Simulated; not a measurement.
## Functionals, potentials and the resistivity of SrBi3 (Pm-3m)

How much do the functional and the lattice constant change phonon scattering in SrBi3 (Pm-3m)?

Main program and level: unnamed code; DFT PBEsol, scalar-relativistic, plane waves, PAW, in the first sound run; inputs show where later runs differ.

Experimental background.

For SrBi3 (single crystal grown from Bi self-flux), “Spin-orbit coupling enhanced superconductivity in Bi-rich compounds ABi3 (A=Sr and Ba)” (2015, arxiv:1510.05719) gives, by heat capacity: Sommerfeld coefficient γ (electronic specific heat coefficient from fit of Cp/T) 10.249 mJ/(mol K²).

### Step 1. The structure

It takes space group Pm-3m (No. 221, cubic). Conventional cell: a = 5.052 Å, b = 5.052 Å, c = 5.052 Å, α = 90.00°, β = 90.00°, γ = 90.00°. Nearest to Sr lie 12 Bi at 3.57 Å. Bi has 4 Sr at 3.57 Å and 8 Bi at 3.57 Å nearest. Farther neighbours are not listed.

### Step 2. Relaxing cell and atoms

The structure is brought to rest under this functional.

Input file input.yaml:

```yaml
crystal:
  lattice:
    - [5.05221907, 0.0, 0.0]
    - [0.0, 5.05221907, 0.0]
    - [0.0, 0.0, 5.05221907]
  atoms:
    - { symbol: Sr, position: [0.0, 0.0, 0.0] }
    - { symbol: Bi, position: [0.5, 0.5, 0.0] }
    - { symbol: Bi, position: [0.5, 0.0, 0.5] }
    - { symbol: Bi, position: [0.0, 0.5, 0.5] }
kpoints:
  mp_grid: { grid: [6, 6, 6] }
hamiltonian:
  xc: pbesol
scf:
  occupations: { method: gaussian, width: 0.1 }
output:
  forces: true
  stress: true
  eigenvalues: true
relax:
  adjacent_minimum: "off"
  f_tol: 0.005
  max_steps: 80
  cell: { stress_tol: 0.05 }
```

Launch:

```
dft run input.yaml --threads 8 --pin off --max-ram 16384MiB --backend cpu --events-out ev --progress --plain --runs-dir out
```

Numbers of over 12 decimals in the logs are rounded to 6 here.

The program printed:

```text
[the first part of the log is left out]
  E_aug_tail   = -0.001385  (compensation charges beyond the density's cutoff)
  E_ewald      = -5070.281837
  E_core_change = 0.403604  (= ΣΔE_core)
  E_smearing   = -0.010351  (= −TS)
  E_closure    = 0.000000  (closes the sum)
  Σ components = -40220.221663   (vs F -40220.221663, Δ=0.00e0)
--- Forces (eV/Å), atoms counted from 1 ---
  atom   1  Sr     0.00000000     0.00000000    -0.00000000
  atom   2  Bi    -0.00000000    -0.00000000    -0.00000000
  atom   3  Bi     0.00000000    -0.00000000    -0.00000000
  atom   4  Bi     0.00000000    -0.00000000     0.00000000
  max |Σ_I F_I| component: 3.77e-29 eV/Å
--- Stress (GPa, compression-positive) ---
       -0.024768       0.000000      -0.000000
        0.000000      -0.024768       0.000000
       -0.000000       0.000000      -0.024768
  P = ⅓ Tr σ = -0.0248 GPa (-0.248 kbar)
--- Band table (eV; the first three rows and the last of 20) ---
  k-point 0: bands = ["-24.3482", "-11.6111", "-11.6111", "-11.6111", "-11.6047", "-11.5036", "-11.5036", "-11.4789", "-11.4789", "-11.4751", "-11.4751", "-11.4751", "-11.3949", "-11.3949", "-11.3949", "-11.3815", "-6.4385", "-6.4385", "-6.4385", "-1.6336", "1.6817", "1.6817", "7.6708", "7.6708", "7.6708", "11.5963", "11.5963", "11.5963", "12.6343", "13.2099", "13.2099", "13.8805", "13.8805"]
  k-point 1: bands = ["-24.3480", "-11.6096", "-11.5976", "-11.5976", "-11.5975", "-11.5033", "-11.4963", "-11.4854", "-11.4785", "-11.4767", "-11.4762", "-11.4762", "-11.4095", "-11.4095", "-11.3949", "-11.3882", "-6.4544", "-6.4344", "-6.4344", "-1.4759", "1.3726", "1.7107", "7.7764", "7.7764", "7.9473", "10.6678", "11.1177", "11.1177", "12.7405", "13.2566", "13.7336", "13.7336", "13.7781"]
  k-point 2: bands = ["-24.3475", "-11.6064", "-11.5795", "-11.5606", "-11.5606", "-11.5073", "-11.4975", "-11.4813", "-11.4799", "-11.4799", "-11.4799", "-11.4744", "-11.4473", "-11.4473", "-11.4056", "-11.3949", "-6.4855", "-6.4261", "-6.4261", "-1.0433", "0.6710", "1.7710", "8.0289", "8.0289", "8.6388", "9.7281", "10.4366", "10.4366", "11.4801", "13.1936", "13.1936", "14.0413", "14.2057"]
  k-point 19: bands = ["-24.3462", "-11.5649", "-11.5649", "-11.5649", "-11.5381", "-11.5381", "-11.5381", "-11.5296", "-11.4835", "-11.4835", "-11.4835", "-11.4573", "-11.4573", "-11.3942", "-11.3942", "-11.3942", "-6.4668", "-6.4668", "-6.4668", "0.5404", "0.5404", "0.5404", "5.9802", "7.3862", "7.3862", "7.3862", "12.5574", "14.6651", "14.6651", "14.6651", "14.7361", "14.7361", "15.1592"]
--- Relaxed structure (3 steps of the walk, 3 accepted, 1 SCFs on fresh bases) ---
  F+E_penalty+E_count = -40220.22166264 eV   max|allowed force component| = 3.132e-29 eV/Å   (the final SCF, on the basis selected at the relaxed cell)
  cell:  # Å, volume = 123.7754 Å³
    - [4.983618, 0, 0]
    - [0, 4.983618, 0]
    - [0, 0, 4.983618]
  atoms:
    - { symbol: Sr, position: [0, 0, 0] }
    - { symbol: Bi, position: [0.5, 0.5, 0] }
    - { symbol: Bi, position: [0.5, 0, 0.5] }
    - { symbol: Bi, position: [0, 0.5, 0.5] }
```

Wall time 2.8 s (8 threads of Arm Neoverse V2, shared host); peak memory 0.57 GiB.

Relaxation path:

```csv
step,energy less that of the first step (eV),largest force component (eV/Å),pressure (GPa),volume (Å³)
1,0.0000,0.0000,-1.79,128.96
2,-0.0303,0.0000,0.37,122.77
3,-0.0312,0.0000,-0.03,123.78
4,-0.0305,0.0000,-0.02,123.78
```

The log counts 1 steps on a newly chosen plane-wave basis, not all of them marked here; energy and pressure can jump at such steps.

```
conventional cell, symmetrised  before  after  change
                         a (Å)   5.052  4.984  -1.4 %
                         b (Å)   5.052  4.984  -1.4 %
                         c (Å)   5.052  4.984  -1.4 %
              volume (Å³/atom)   32.24  30.94  -4.0 %
```

Numbers from this step:

* pressure: -0.02477 GPa
* volume per atom: 30.94 Å³
* metallic on mesh: yes
* gap on the k-mesh: 0 eV

The largest force is now zero by symmetry and the largest stress component 0.025 GPa.

### Step 3. Relaxing tightly for phonons (LDA, PAW)

The cell is relaxed at this level, with tight thresholds.

This step: DFT LDA, scalar-relativistic, plane waves, PAW.

Input file input.yaml:

```yaml
crystal:
  lattice:
    - [4.9836177646, 0.0, 0.0]
    - [0.0, 4.9836177646, 0.0]
    - [0.0, 0.0, 4.9836177646]
  atoms:
    - { symbol: Sr, position: [0.0, 0.0, 0.0] }
    - { symbol: Bi, position: [0.5, 0.5, 0.0] }
    - { symbol: Bi, position: [0.5, 0.0, 0.5] }
    - { symbol: Bi, position: [0.0, 0.5, 0.5] }
kpoints:
  mp_grid: { grid: [6, 6, 6] }
hamiltonian:
  xc: lda
scf:
  occupations: { method: methfessel_paxton, width: 0.2 }
output:
  forces: true
  stress: true
  eigenvalues: true
relax:
  adjacent_minimum: "off"
  f_tol: 0.001
  max_steps: 60
  cell: { stress_tol: 0.01 }
```

The program printed:

```text
[the first part of the log is left out]
  E_aug_tail   = -0.001582  (compensation charges beyond the density's cutoff)
  E_ewald      = -5124.922179
  E_core_change = 0.279481  (= ΣΔE_core)
  E_smearing   = 0.000104  (= −TS)
  E_closure    = -0.000000  (closes the sum)
  Σ components = -39704.000353   (vs F -39704.000353, Δ=0.00e0)
[...]
--- Stress (GPa, compression-positive) ---
        0.000688       0.000000      -0.000000
        0.000000       0.000688       0.000000
       -0.000000       0.000000       0.000688
  P = ⅓ Tr σ = 0.0007 GPa (0.007 kbar)
--- Band table (eV; the first three rows and the last of 20) ---
[...]
--- Relaxed structure (4 steps of the walk, 4 accepted, 1 SCFs on fresh bases) ---
[...]
cell:  # Å, volume = 119.8584 Å³
    - [4.930484, 0, 0]
    - [0, 4.930484, 0]
    - [0, 0, 4.930484]
  atoms:
    - { symbol: Sr, position: [0, 0, 0] }
    - { symbol: Bi, position: [0.500000, 0.500000, 0] }
    - { symbol: Bi, position: [0.500000, 0, 0.5] }
    - { symbol: Bi, position: [0, 0.500000, 0.5] }
```

Run time: 3.1 s. Hardware: 8 threads; peak memory 0.54 GiB; 21 s of CPU time.

The steps of the relaxation:

```csv
step,energy less that of the first step (eV),largest force component (eV/Å),pressure (GPa),volume (Å³)
1,0.0000,0.0000,-1.54,123.78
2,-0.0183,0.0000,0.50,118.73
3,-0.0199,0.0000,-0.03,119.92
4,-0.0199,0.0000,0.00,119.86
5,-0.0194,0.0000,0.00,119.86
```

The log counts 1 steps on a newly chosen plane-wave basis, not all of them marked here; energy and pressure can jump at such steps.

| conventional cell, symmetrised | before | after | change |
| --- | --- | --- | --- |
| a (Å) | 4.984 | 4.930 | -1.1 % |
| b (Å) | 4.984 | 4.930 | -1.1 % |
| c (Å) | 4.984 | 4.930 | -1.1 % |
| volume (Å³/atom) | 30.94 | 29.96 | -3.2 % |

Final coordinates:

```cif
data_structure
_symmetry_space_group_name_H-M 'P 1'
_symmetry_Int_Tables_number 1
_cell_length_a 4.9305
_cell_length_b 4.9305
_cell_length_c 4.9305
_cell_angle_alpha 90.000
_cell_angle_beta 90.000
_cell_angle_gamma 90.000
_cell_volume 119.86
loop_
_atom_site_label
_atom_site_type_symbol
_atom_site_fract_x
_atom_site_fract_y
_atom_site_fract_z
_atom_site_occupancy
Sr1 Sr 0.00000 0.00000 0.00000 1
Bi2 Bi 0.50000 0.50000 0.00000 1
Bi3 Bi 0.50000 0.00000 0.50000 1
Bi4 Bi 0.00000 0.50000 0.50000 1
```

Numbers from this step:

- pressure: 6.88e-4 GPa
- volume per atom: 29.96 Å³

The largest force is now zero by symmetry and the largest stress component 6.9e-4 GPa, small enough for phonons.

(Part 1 of 4 ends here.)

[Logs are printed without paths, hosts, clocks, repeated set-up lines and the standing remarks that a program may print on its own settings, such as how far it seeks lower states.]

[Hosts, paths, dates, database ids (printed as entryN), source tags and the programs' standing remarks are cut or masked in the printed files.]
